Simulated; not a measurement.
# Preparing AlBO3 (R-3c) as a host crystal

Before any defect goes in: AlBO3 (R-3c) at rest, and how it screens a charge.

Program: an electronic-structure code. Level of theory: plane-wave PAW DFT, PBEsol; relaxation of the host's cell and atoms, in the first sound run; inputs show where later runs differ. Results are calculated unless marked as measured.

### 1. Starting point

It takes space group R-3c (No. 167, trigonal). The conventional cell has a = 4.505 Å, b = 4.505 Å, c = 13.903 Å, α = 90.00°, β = 90.00°, γ = 120.00°. Al has 6 O at 1.94 Å nearest. Nearest to B lie 3 O at 1.39 Å. Nearest to O lie 1 B at 1.39 Å and 2 Al at 1.94 Å. Farther neighbours and most contacts between anions are not listed.

### 2. Host cell relaxation

Cell and atoms are relaxed together, until forces and stress fall under their thresholds.

The input, cell/input.yaml:

```yaml
crystal:
  lattice:
    - [2.2527389, 1.3006194, 4.6343053]
    - [-2.2527389, 1.3006194, 4.6343053]
    - [0.0, -2.6012388, 4.6343053]
  atoms:
    - { symbol: Al, position: [1.0, 1.0, 0.0] }
    - { symbol: Al, position: [0.5, 0.5, 0.5] }
    - { symbol: B, position: [0.25, 0.25, 0.25] }
    - { symbol: B, position: [0.75, 0.75, 0.75] }
    - { symbol: O, position: [0.25, 0.942096, 0.557904] }
    - { symbol: O, position: [0.942096, 0.557904, 0.25] }
    - { symbol: O, position: [0.442096, 0.75, 0.057904] }
    - { symbol: O, position: [0.75, 0.057904, 0.442096] }
    - { symbol: O, position: [0.057904, 0.442096, 0.75] }
    - { symbol: O, position: [0.557904, 0.25, 0.942096] }
basis:
  ecutwfc: 420
  xc_grid: 2
hamiltonian:
  xc: pbesol
kpoints:
  mp_grid: { grid: [7, 7, 7] }
scf:
  occupations: { method: fixed }
  max_iter: 100
relax:
  f_tol: 0.005
  max_steps: 60
  cell: {}
output:
  forces: true
  stress: true
checkpoint:
  write: "../cell.run"
  compress: false
  write_wavefunctions: false
  write_every: 100000
```

Run with:

```bash
$ dft run input.yaml --threads 32 --pin off --max-ram 131891MiB --backend cpu --events-out ev --progress --plain --runs-dir out
```

Numbers of over 12 decimals in the logs are rounded to 6 here.

The log of the run:

```text
[... repeated set-up lines and file paths are left out, and long positions are rounded to six places ...]
Engine: dft, aarch64-unknown-linux-gnu
Pseudopotentials: kind: paw
Pseudopotential: Al, paw, valence charge 3, recommended cutoff 420 eV (normal), Al.paw
Pseudopotential: B, paw, valence charge 3, recommended cutoff 420 eV (normal), B.paw
Pseudopotential: O, paw, valence charge 6, recommended cutoff 420 eV (normal), O.paw
Functional definition: PBEsol
  exchange = pbesol_x
  correlation = pbesol_c
Crystal: 10 atoms, lattice volume = 81.470 Å³
Basis set: ecut = 420 eV, 1605 PW (Γ), exchange–correlation on 72×72×72 points (8 copies of the dense FFT grid, shifted against one another)
Bands: 34, of which v1, the nominal top of the filled ones, is band 24 counted from 1 (23 counted from 0)
Symmetry: 12 space group operations
Space group: R-3c (ITA 167), of the structure as read, at distance tolerance 4.3e-5 Å
k-points: 44 of 343
Non-local potential: Al, projectors of the file, l = 0: 2, l = 1: 2, l = 2: 1
Non-local potential: B, projectors of the file, l = 0: 2, l = 1: 2, l = 2: 1
Non-local potential: O, projectors of the file, l = 0: 2, l = 1: 2, l = 2: 1
PAW form: soft (Blöchl's): semilocal exchange-correlation on the pseudo side does not see the compensation charge
PAW frozen core: Al, regenerated for the run's functional, and the local potential with it (the file was generated under x = pbe(κ = 0.804, μ = 0.219515), c = pbe(β = 0.066725))
PAW frozen core: B, regenerated for the run's functional, and the local potential with it (the file was generated under x = pbe(κ = 0.804, μ = 0.219515), c = pbe(β = 0.066725))
PAW frozen core: O, regenerated for the run's functional, and the local potential with it (the file was generated under x = pbe(κ = 0.804, μ = 0.219515), c = pbe(β = 0.066725))
PAW one-centre angular grid: Al, 110 points (default); XC on 64 Gauss nodes
PAW one-centre angular grid: B, 110 points (default); XC on 64 Gauss nodes
PAW one-centre angular grid: O, 110 points (default); XC on 64 Gauss nodes
Initial density: superposition of atomic densities (neutral atoms: chi_scale 0, normalization atom), corrected by the library's trained network
Initial wavefunctions: pseudopotential atomic-orbital guess
Functional: x = pbesol(κ = 0.804, μ = 0.123457), c = pbesol(β = 0.046)
SCF iter   1: F=—  HF=-4731.999620 eV  |Δ(HF+E_count)|=         —  Δρ=1.45e-2  dr2=1.26e-1  Hψ=5721
preconditioner: auto → Resta (q_TF=auto, 2.498 Å⁻¹)  ε∞=3.7  [insulator: Δε(μ)=5.595 eV  Ē_g=17.441 eV  n_scr=20 (ndim 8)  ℏωp=28.5 eV  f_vac=0.000  ε∞_Penn≈3.7]
SCF iter   2: F=—  HF=-4731.962672 eV  |Δ(HF+E_count)|=   3.69e-2  Δρ=2.11e-3  dr2=2.78e-3  Hψ=2739
SCF iter   3: F=—  HF=-4731.962540 eV  |Δ(HF+E_count)|=   1.32e-4  Δρ=1.09e-3  dr2=7.06e-4  Hψ=1993
automatic band count: iteration 3 solves 33 bands in place of 34: the levels show a gap, and the empty bands left out lie too high to hold charge; the band table lists the bands solved (type scf.n_extra_bands for more)
SCF iter   4: F=—  HF=-4731.962564 eV  |Δ(HF+E_count)|=   2.40e-5  Δρ=1.55e-4  dr2=8.21e-6  Hψ=2198
SCF iter   5: F=—  HF=-4731.962585 eV  |Δ(HF+E_count)|=   2.10e-5  Δρ=2.23e-5  dr2=2.66e-7  Hψ=2188
SCF iter   6: F=-4731.962585 eV  HF=-4731.962585 eV  |Δ(HF+E_count)|=   7.68e-8  Δρ=3.54e-6  dr2=8.33e-9  Hψ=4593
SCF 1 converged in 6 iterations: F = -4731.962585 eV  dr2 = 8.33e-9
  greatest PAW one-centre occupation: 0.859 electrons in one spin orbital (limit 2), on the O atom at site 9 (counted from 0), in its partial waves of l = 0
relax step   1: F+E_penalty+E_count = -4731.96258501 eV  Δ(F+E_penalty+E_count) = +0.000e0 eV  max|allowed force component| = 4.750e-2 eV/Å  Δτ_max = 0.0000 Å  P = -5.237 GPa  Ω = 81.470 Å³  (6 SCF iters, dr2 threshold 1.00e-7 eV, accepted)
[... the SCF cycles and remarks between the steps are left out from here to the last step ...]
relax step   2: F+E_penalty+E_count = -4731.99393372 eV  Δ(F+E_penalty+E_count) = -3.135e-2 eV  max|allowed force component| = 2.784e-2 eV/Å  Δτ_max = 0.0003 Å  P = -2.404 GPa  Ω = 80.369 Å³  energy of the carried Pulay correction = +6.815e-3 eV  (5 SCF iters, dr2 threshold 1.00e-6 eV, accepted)
relax step   3: F+E_penalty+E_count = -4732.00652757 eV  Δ(F+E_penalty+E_count) = -1.259e-2 eV  max|allowed force component| = 2.271e-2 eV/Å  Δτ_max = 0.0039 Å  P = +0.247 GPa  Ω = 79.473 Å³  energy of the carried Pulay correction = +1.243e-2 eV  (5 SCF iters, dr2 threshold 1.00e-6 eV, accepted)
relax step   4: F+E_penalty+E_count = -4732.00641364 eV  Δ(F+E_penalty+E_count) = +1.139e-4 eV  max|allowed force component| = 3.714e-3 eV/Å  Δτ_max = 0.0001 Å  P = +0.015 GPa  Ω = 79.511 Å³  energy of the carried Pulay correction = +1.219e-2 eV  (4 SCF iters, dr2 threshold 4.52e-7 eV, accepted)
relax step   5: F+E_penalty+E_count = -4731.99584212 eV  Δ(F+E_penalty+E_count) = +1.057e-2 eV  max|allowed force component| = 3.140e-3 eV/Å  Δτ_max = 0.0000 Å  P = -0.228 GPa  Ω = 79.511 Å³  stress off target by 2.43e-1 GPa  SCF on the basis re-selected at this cell (its energy is not comparable with the rows above)  (5 SCF iters)
relax step   6: F+E_penalty+E_count = -4731.99644653 eV  Δ(F+E_penalty+E_count) = -6.044e-4 eV  max|allowed force component| = 1.091e-3 eV/Å  Δτ_max = 0.0003 Å  P = +0.007 GPa  Ω = 79.425 Å³  energy of the carried Pulay correction = +5.421e-4 eV  (4 SCF iters, dr2 threshold 1.48e-7 eV, accepted)
iter 1 solved again at ethr=3.42e-8 eV; its pass at ethr=3.10e-3 eV (dr2=1.64e-5 eV) is discarded
SCF iter   1: F=—  HF=-4731.995907 eV  |Δ(HF+E_count)|=         —  Δρ=1.21e-5  dr2=2.58e-8  Hψ=9717
SCF iter   2: F=—  HF=-4731.995921 eV  |Δ(HF+E_count)|=   1.36e-5  Δρ=5.98e-6  dr2=8.75e-9  Hψ=2311
SCF iter   3: F=—  HF=-4731.995921 eV  |Δ(HF+E_count)|=   7.64e-9  Δρ=1.84e-6  dr2=1.38e-9  Hψ=2385
SCF iter   4: F=-4731.995921 eV  HF=-4731.995921 eV  |Δ(HF+E_count)|=  1.97e-10  Δρ=3.46e-7  dr2=8.73e-11  Hψ=5755
SCF 7 converged in 4 iterations: F = -4731.995921 eV  dr2 = 8.73e-11
relax step   7: F+E_penalty+E_count = -4731.99592066 eV  Δ(F+E_penalty+E_count) = +5.259e-4 eV  max|allowed force component| = 1.053e-3 eV/Å  Δτ_max = 0.0000 Å  P = +0.001 GPa  Ω = 79.425 Å³  stress off target by 2.65e-3 GPa  SCF on the basis re-selected at this cell (its energy is not comparable with the rows above)  (4 SCF iters)
basis re-selected at this cell: Δ(F+E_penalty+E_count) = +5.259e-4 eV, ΔP = -0.006 GPa vs the last step (what re-selecting the basis moved, of the pressure what is left beyond the Pulay correction that the steps carried, after the strain that the cell walked [...]
SCF converged after 4 iterations
Free energy (F): -4731.995921 eV
Harris-Foulkes:  -4731.995921 eV  (|F-HF|=3.64e-12)
Internal energy: -4731.995921 eV  (E = F + TS)
E sigma→0 (E₀):  -4731.995921 eV
Fermi energy:    7.190773 eV
--- Per-component energies (eV) ---
  E_band       = -4.325589
  E_kinetic    = 1217.396511
  E_local      = -2068.074320  (includes V_loc(G=0)·N_el)
  E_nonlocal   = 332.588623
  E_hartree    = 723.688314
  E_xc         = -583.801170
  E_vxc        = -700.966498  (∫ρ·V_xc dr)
  E_paw        = -1979.377884  (= ΣΔE_a)
  E_vpaw       = -232.661848  (= ΣTr[D̂ρ^β])
  E_aug_tail   = 0.015296  (compensation charges beyond the density's cutoff)
  E_ewald      = -2374.710717
  E_core_change = 0.279427  (= ΣΔE_core)
  E_smearing   = -0.000000  (= −TS)
  E_closure    = 0.000000  (closes the sum)
  Σ components = -4731.995921   (vs F -4731.995921, Δ=0.00e0)
--- Forces (eV/Å), atoms counted from 1 ---
  atom   1  Al    -0.00000000     0.00000000     0.00000000
  atom   2  Al     0.00000000    -0.00000000     0.00000000
  atom   3  B      0.00000000     0.00000000     0.00000000
  atom   4  B     -0.00000000    -0.00000000    -0.00000000
  atom   5  O      0.00052668    -0.00091223     0.00000000
  atom   6  O     -0.00105335     0.00000000     0.00000000
  [... 4 more lines of this table ...]
  max |Σ_I F_I| component: 6.94e-18 eV/Å
--- Stress (GPa, compression-positive) ---
       -0.000004      -0.000000      -0.000000
       -0.000000      -0.000004      -0.000000
       -0.000000      -0.000000       0.002651
  P = ⅓ Tr σ = 0.0009 GPa (0.009 kbar)
--- Relaxed structure (5 steps of the walk, 5 accepted, 2 SCFs on fresh bases) ---
  F+E_penalty+E_count = -4731.99592066 eV   max|allowed force component| = 1.053e-3 eV/Å   (the final SCF, on the basis selected at the relaxed cell)
  cell:  # Å, volume = 79.4253 Å³
    - [2.237652, 1.291909, 4.579133]
    - [-2.237652, 1.291909, 4.579133]
    - [0, -2.583818, 4.579133]
  atoms:
    - { symbol: Al, position: [1.000000, 1.000000, 1.1102230246251565e-16] }
    - { symbol: Al, position: [0.500000, 0.500000, 0.500000] }
    - { symbol: B, position: [0.250000, 0.250000, 0.250000] }
    - { symbol: B, position: [0.750000, 0.750000, 0.750000] }
    - { symbol: O, position: [0.250000, 0.941263, 0.558737] }
    - { symbol: O, position: [0.941263, 0.558737, 0.25] }
  [... 4 more lines of this table ...]
```

Run time: 2.2 s. Hardware: 32 threads of Arm Neoverse V2, shared host; peak memory 0.7 GiB.

Relaxation path:

| step | energy less that of the first step (eV) | largest force component (eV/Å) | pressure (GPa) | volume (Å³) |
| --- | --- | --- | --- | --- |
| 1 | 0.0000 | 0.0475 | -5.24 | 81.47 |
| 2 | -0.0313 | 0.0278 | -2.40 | 80.37 |
| 3 | -0.0439 | 0.0227 | 0.25 | 79.47 |
| 4 | -0.0438 | 0.0037 | 0.02 | 79.51 |
| 5 | -0.0333 | 0.0031 | -0.23 | 79.51 |
| 6 | -0.0339 | 0.0011 | 0.01 | 79.43 |
| 7* | -0.0333 | 0.0011 | 0.00 | 79.43 |

Relaxation steps marked * repeat the geometry before them on a plane-wave basis chosen anew for their cell, so energy and pressure can jump there. The log counts 2 steps on a newly chosen plane-wave basis, not all of them marked here; energy and pressure can jump at such steps.

Forces are held to the 12 operations that the run works with; a distortion that breaks them can't arise in this run.

| conventional cell, symmetrised | before | after | change |
| --- | --- | --- | --- |
| a (Å) | 4.505 | 4.475 | -0.7 % |
| b (Å) | 4.505 | 4.475 | -0.7 % |
| c (Å) | 13.903 | 13.737 | -1.2 % |
| volume (Å³/atom) | 8.15 | 7.94 | -2.5 % |

Numbers from this step:

* pressure: 8.81e-4 GPa

The relaxation ends with a largest force component of 0.0011 eV/Å and a pressure of 0.00 GPa.

### 3. Dielectric tensors of the host

The response to a uniform electric field gives the electronic dielectric tensor.

This step: plane-wave PAW DFPT, PBEsol; dielectric tensors, Born charges and zone-centre modes of the host.

The input, eps/input.yaml:

```yaml
crystal:
  lattice:
    - [2.2376521246, 1.2919090565, 4.5791325286]
    - [-2.2376521246, 1.2919090565, 4.5791325286]
    - [0.0, -2.5838181129, 4.5791325286]
  atoms:
    - { symbol: Al, position: [1.0, 1.0, 0.0] }
    - { symbol: Al, position: [0.5, 0.5, 0.5] }
    - { symbol: B, position: [0.25, 0.25, 0.25] }
    - { symbol: B, position: [0.75, 0.75, 0.75] }
    - { symbol: O, position: [0.25, 0.9412632629, 0.5587367371] }
    - { symbol: O, position: [0.9412632629, 0.5587367371, 0.25] }
    - { symbol: O, position: [0.4412632629, 0.75, 0.0587367371] }
    - { symbol: O, position: [0.75, 0.0587367371, 0.4412632629] }
    - { symbol: O, position: [0.0587367371, 0.4412632629, 0.75] }
    - { symbol: O, position: [0.5587367371, 0.25, 0.9412632629] }
basis:
  ecutwfc: 420
hamiltonian:
  xc: pbesol
kpoints:
  mp_grid: { grid: [7, 7, 7] }
scf:
  occupations: { method: fixed }
  max_iter: 100
phonons:
  method: dfpt
  dielectric: true
  rigid_motions: translations
```

The log of the run:

```text
[...]
Crystal: 10 atoms, lattice volume = 79.425 Å³
Basis set: ecut = 420 eV, 1563 PW (Γ), exchange–correlation on 72×72×72 points (8 copies of the dense FFT grid, shifted against one another)
Bands: 34, of which v1, the nominal top of the filled ones, is band 24 counted from 1 (23 counted from 0)
Symmetry: 12 space group operations
k-points: 172 of 343 (irreducible under 1 space group operation, time reversal used)
[...]
SCF iter   1: F=—  HF=-4732.033270 eV  |Δ(HF+E_count)|=         —  Δρ=1.47e-2  dr2=1.25e-1  Hψ=22379
[...]
SCF iter   8: F=-4731.995921 eV  HF=-4731.995921 eV  |Δ(HF+E_count)|=  5.46e-12  Δρ=1.19e-7  dr2=6.89e-12  Hψ=38811
SCF 1 converged in 8 iterations: F = -4731.995921 eV  dr2 = 6.89e-12
[...]
NSCF: frozen V_eff on 13 k-points
DFPT response loops at Γ: preconditioner auto → none (the input reference at scf.mixing.eps_inf says where Resta's filter doesn't serve); β = 0.50; Broyden in place of MSR1
SCF converged after 8 iterations
Free energy (F): -4731.995921 eV
[...]
Internal energy: -4731.995921 eV  (E = F + TS)
E sigma→0 (E₀):  -4731.995921 eV
Fermi energy:    7.190774 eV
[...]
--- Band table (eV; the first three rows and the last of 172) ---
[...]
--- Phonons (Γ-DFPT): 6 representative perturbations + reference, on 172 of 343 k-points (Σ response iterations 21) ---
  k mesh reduced under 1 symmetry operation, with k and −k counted as one. Each operation leaves every solved perturbation unchanged. A smaller set is not considered because the run solves the response to a homogeneous field
  ASR residual: 7.530e-5 → 0.000e0 eV/Å²; symmetrization residual: 9.807e-5 eV/Å²
  ASR residual per site (eV/Å²): 1.02e-5 1.02e-5 1.65e-5 1.65e-5 7.29e-5 7.53e-5 7.29e-5 7.29e-5 7.53e-5 7.29e-5
  Γ frequencies (cm⁻¹): 0.00 0.00 0.00 312.03 312.03 320.10 320.10 352.33 395.35 395.35 429.16 434.32 434.32 466.92 466.92 487.37 493.14 520.20 661.91 665.91 665.91 699.59 699.59 722.00 914.42 939.34 1243.70 1243.70 1249.98 1249.98
  ε∞ (high-frequency dielectric tensor):
        3.353654     0.000000    -0.000000
        0.000000     3.353654    -0.000000
        0.000000    -0.000000     3.064268
  ε⁰ (static dielectric tensor: ions relaxed, cell fixed):
        8.634704     0.000000     0.000000
        0.000000     8.634704    -0.000000
        0.000000    -0.000000     8.508549
  ε⁰ − ε∞ (ionic part):
        5.281050     0.000000     0.000000
        0.000000     5.281050     0.000000
        0.000000     0.000000     5.444281
  softest optical mode at Γ: 312.03 cm⁻¹; the repairs (sum rule, projections) moved no ω² at Γ by more than (8.68 cm⁻¹)²
  Born effective charges Z* (e; rows j = field, columns β = displacement):
    site 0:
         3.22045   -0.23663    0.00000
         0.23663    3.22045   -0.00000
        -0.00000   -0.00000    3.09733
    site 1:
         3.22045    0.23663   -0.00000
        -0.23663    3.22045   -0.00000
         0.00000   -0.00000    3.09733
    site 2:
         2.74602    0.00000    0.00000
        -0.00000    2.74602   -0.00000
         0.00000   -0.00000    1.30517
    site 3:
         2.74602   -0.00000    0.00000
        -0.00000    2.74602   -0.00000
        -0.00000   -0.00000    1.30517
    site 4:
        -1.79899    0.32880    0.25436
         0.32880   -2.17866    0.14685
         0.20362    0.11756   -1.46750
    site 5:
        -2.36849    0.00000    0.00000
        -0.00000   -1.60916   -0.29371
         0.00000   -0.23513   -1.46750
    site 6:
        -1.79899   -0.32880   -0.25436
        -0.32880   -2.17866    0.14685
        -0.20362    0.11756   -1.46750
    site 7:
        -1.79899    0.32880    0.25436
         0.32880   -2.17866    0.14685
         0.20362    0.11756   -1.46750
    site 8:
        -2.36849    0.00000    0.00000
        -0.00000   -1.60916   -0.29371
         0.00000   -0.23513   -1.46750
    site 9:
        -1.79899   -0.32880   -0.25436
        -0.32880   -2.17866    0.14685
        -0.20362    0.11756   -1.46750
  Z* charge neutrality: 8.630e-5 e pre-enforcement
  k-mesh period / interband length: 31.3 Å / 1.12 Å = 27.96 at k = (0.0000, 0.0000, 0.0000), direct gap 6.048 eV — 14 or more, which is no proof of convergence
  optical modes at Γ without the LO–TO term, one row a degenerate level:
      ω (cm⁻¹)  modes    IR ((D/Å)²/amu)
        312.03      2             0.0000
[...]
optical modes at Γ + LO–TO along q̂ = [1.0000, 0.0000, 0.0000]:
      ω (cm⁻¹)  modes    IR ((D/Å)²/amu)
[...]
optical modes at Γ + LO–TO along q̂ = [0.0000, 1.0000, 0.0000]:
      ω (cm⁻¹)  modes    IR ((D/Å)²/amu)
[...]
optical modes at Γ + LO–TO along q̂ = [0.0000, 0.0000, 1.0000]:
      ω (cm⁻¹)  modes    IR ((D/Å)²/amu)
[...]
466.92      2            56.2171
        493.14      1             0.0000
        504.34      1             1.6186
        520.20      1             0.0000
        665.91      2             0.0000
        699.59      2             7.4858
        722.00      1             0.0000
        852.18      1            38.5289
        914.42      1             0.0000
        939.34      1             0.0000
       1243.70      2           102.4627
       1249.98      2             0.0000
```

The job ended after 21 s (32 threads; peak memory 2 GiB).

Electronic dielectric tensor:

```
3.35 0.00 0.00
0.00 3.35 0.00
0.00 0.00 3.06
```

Static dielectric tensor:

```
8.63 0.00 0.00
0.00 8.63 0.00
0.00 0.00 8.51
```

The principal values of the electronic dielectric tensor are 3.06, 3.35 and 3.35. The principal values of the static dielectric tensor are 8.51, 8.63 and 8.63.

[end of part 1 of 2]

[Logs are printed without paths, hosts, clocks, repeated set-up lines and the standing remarks that a program may print on its own settings, such as how far it seeks lower states.]

[Hosts, paths, dates, database ids (printed as entryN), source tags and the programs' standing remarks are cut or masked in the printed files.]

[Runs of the host that timed out are not shown.]

[For some hosts the program warned that the k-mesh of the response run may be too coarse for force constants and the static dielectric constant; such warnings are not always shown.]
